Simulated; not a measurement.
# NiO: exchange against the Hubbard U, a fit and a prediction

How does one exchange coupling of NiO follow the Hubbard U? One row of the series is withheld as a test of the fit.

Program: an electronic-structure code. Level of theory: PBEsol with U = 6 eV on Ni d; plane-wave spin-polarised DFT, collinear, default PAW files, exchange couplings from one run's states. Results are calculated unless marked as measured.

In doubt: couplings from runs with rigid moments are approximate, which bears on exchange couplings and what follows from them.

## (1) The structure

The structure is cubic, space group Fm-3m (No. 225). Conventional cell: a = 4.172 Å, b = 4.172 Å, c = 4.172 Å, α = 90.00°, β = 90.00°, γ = 90.00°. Nearest to Ni lie 6 O at 2.09 Å. O has 6 Ni at 2.09 Å nearest. Farther neighbours and most contacts between anions are not listed.

## (2) The reference run

input.yaml

```yaml
crystal:
  lattice:
    - [0.0, 2.0859016414, 2.0859016414]
    - [2.0859016414, 0.0, 2.0859016414]
    - [4.1718032828, 4.1718032828, 0.0]
  atoms:
    - { symbol: Ni, position: [0.0, 0.0, 0.0], spin: 1.6 }
    - { symbol: Ni, position: [0.0, 0.0, 0.5], spin: -1.6 }
    - { symbol: O, position: [0.5, 0.5, 0.25] }
    - { symbol: O, position: [0.5, 0.5, 0.75] }
magnetization:
  spin_polarized: true
kpoints:
  mp_grid: { grid: [12, 12, 6] }
  band_path:
    path:
      - [0.0, 0.0, 0.0]
      - [0.0, 0.0, -0.5]
      - [0.3125, 0.625, 0.125]
      - [0.3125, 0.6875, 0.5]
      - [0.5, 0.5, 0.5]
      - [0.0, 0.0, 0.0]
      - [0.34375, 0.6875, 0.6875]
    npoints: 11
hamiltonian:
  xc: pbesol
  hubbard:
    sites: [{ species: Ni, l: d, u_eff: 6.0, starting_ns: occupation_matrices }]
    projectors: ortho-atomic
scf:
  occupations: { method: fermi_dirac, width: 0.1 }
  lower_state_search: "off"
output:
  write_bands: true
  eigenstates:
    nscf_kmesh: { grid: [14, 14, 7] }
    top_band: c36
    exchange_couplings: { magnetic: [{ species: Ni }], moments: rigid }
checkpoint:
  read: ground.run
```

Started as:

```
> dft run input.yaml --threads 4 --pin off --max-ram 8192MiB --backend cpu --events-out ev --progress --plain --runs-dir out
```

Numbers of over 12 decimals in the logs are rounded to 6 here.

The log of the run:

```text
[...]
k-point 1 ↑: bands = [... 20 lower, 11.6337, 11.6337, 12.4748, 12.4748, 16.5687, 16.8618, 16.8618, 19.8682, ... 3 higher]
  k-point 2 ↑: bands = [... 20 lower, 11.4045, 11.4045, 12.8451, 12.8451, 16.7426, 16.7426, 17.6912, 19.5986, ... 3 higher]
  k-point 97 ↓: bands = [... 20 lower, 10.9055, 11.0904, 11.7818, 12.0777, 16.6933, 16.8522, 23.1121, 23.2935, ... 3 higher]
Occupation matrices written to <dir>
[key lines of the parts left out:]
SCF converged after 16 iterations
Magnetization: 0.0000 μB (24.0000 up, 24.0000 down)
Free energy (F): -12726.554707 eV
Fermi energy:    14.511585 eV
```

Elapsed: 27 s, on 4 threads of Arm Neoverse V1, shared host; peak memory 0.7 GiB; 1.7 min of CPU time.

The state is antiferromagnetic, the couplings are taken by the formula for rigid moments, and E = −Σ J_ij e_i·e_j over ordered pairs of unit vectors. The series follows the Ni–Ni pairs at 4.17 Å that are the strongest in this run. The other runs read the same saved state with another U_eff and converge it again.

## (3) The series

| U (eV) | J (meV) | mean-field temperature (K) | largest moment (μB) | cheapest rotation on the mesh | gap |
| --- | --- | --- | --- | --- | --- |
| 0 | -13.85 | 743 | 1.31 | not negative | open |
| 3.6 | ? | ? | ? | ? | ? |
| 6 | -9.653 | 441 | 1.64 | not negative | open |
| 8.4 | -6.733 | 301 | 1.71 | not negative | open |

The cheapest rotation is the lowest energy of a small turn of the moments; a negative one marks a state that is not the lowest by its couplings. Wanted: J at U = 3.6 eV.

## (4) The fit

As a first guess: antiferromagnetic exchange by virtual hops, direct or through an anion, goes as t²/(U + Δ) in its simplest form, with a hopping t and an offset Δ that U does not change. Then 1/|J| is a straight line in U: 1/|J| = a + b U.

| x = U | y = 1/\|J\| | x − x̄ | y − ȳ | fit |
| --- | --- | --- | --- | --- |
| 0 | 0.07220 | -4.8 | -0.0359 | 0.06805 |
| 6 | 0.1036 | 1.20 | -0.00451 | 0.1181 |
| 8.4 | 0.1485 | 3.60 | 0.0404 | 0.1381 |

With x̄ = 4.8 and ȳ = 0.1081, least squares gives b = Σ(x − x̄)(y − ȳ)/Σ(x − x̄)² = 0.008345 and a = ȳ − b x̄ = 0.06805. At x = 3.6 the line gives y = 0.09809, so J = -10.2 meV.

## (5) Outcome

| Item | Value |
| --- | --- |
| J predicted by the fit | -10.2 meV |
| J of the withheld run | -12.7 meV |
| mean-field temperature of the withheld run | 601 K |
| largest moment of the withheld run | 1.56 μB |
| its cheapest rotation and gap | not negative, open |

**Reading.** The fit predicts -10.2 meV, and the withheld run gave -12.7 meV: a miss of 20 %. The line holds the rows used within 13 % of J, so the simple law is only rough over this range. No offset Δ is read from this fit. A straight line in J itself holds these rows as well or better (within 6 %), so the series does not single out the hopping form. In 3 of the 4 runs the program gave no Tyablikov temperature (mean unsettled). At constrained moments the reference run gives -9.29 meV for these pairs.

**Limits.** Couplings at rigid moments can miss size and sign. Temperatures are mean-field values for classical spins, which lie above the model's own transition. Against total energies, these couplings put the other orders at 116 meV («ferro +», self-consistent 117) and 116 meV («antiferro q=(0,1/2,1/2) +−», self-consistent 130) a magnetic atom above «antiferro q=(0,0,1/2) +−» (free energies at a smearing of 0.1 eV; pairs out to 8.8 Å, the last 1 Å of which moves the sums by up to 0.17 meV; q in fractions of the reciprocal vectors of the smallest cell). The cell is a database entry; whether it is the phase that this substance takes at low temperature was not checked, so the results belong to this structure alone. The program's own search for lower states was off in the run that this rests on.

[Logs and program files are shortened in this print: banners, set-up blocks, solver, clock and traceback lines can be left out without a mark of their own.]

[Logs are printed without paths, hosts, clocks, repeated set-up lines and the standing remarks that a program may print on its own settings, such as how far it seeks lower states.]

[Hosts, paths, dates, database ids (printed as entryN), source tags and the programs' standing remarks are cut or masked in the printed files.]

[Where a cell is said to come from a database of computed structures, the database is the Materials Project.]
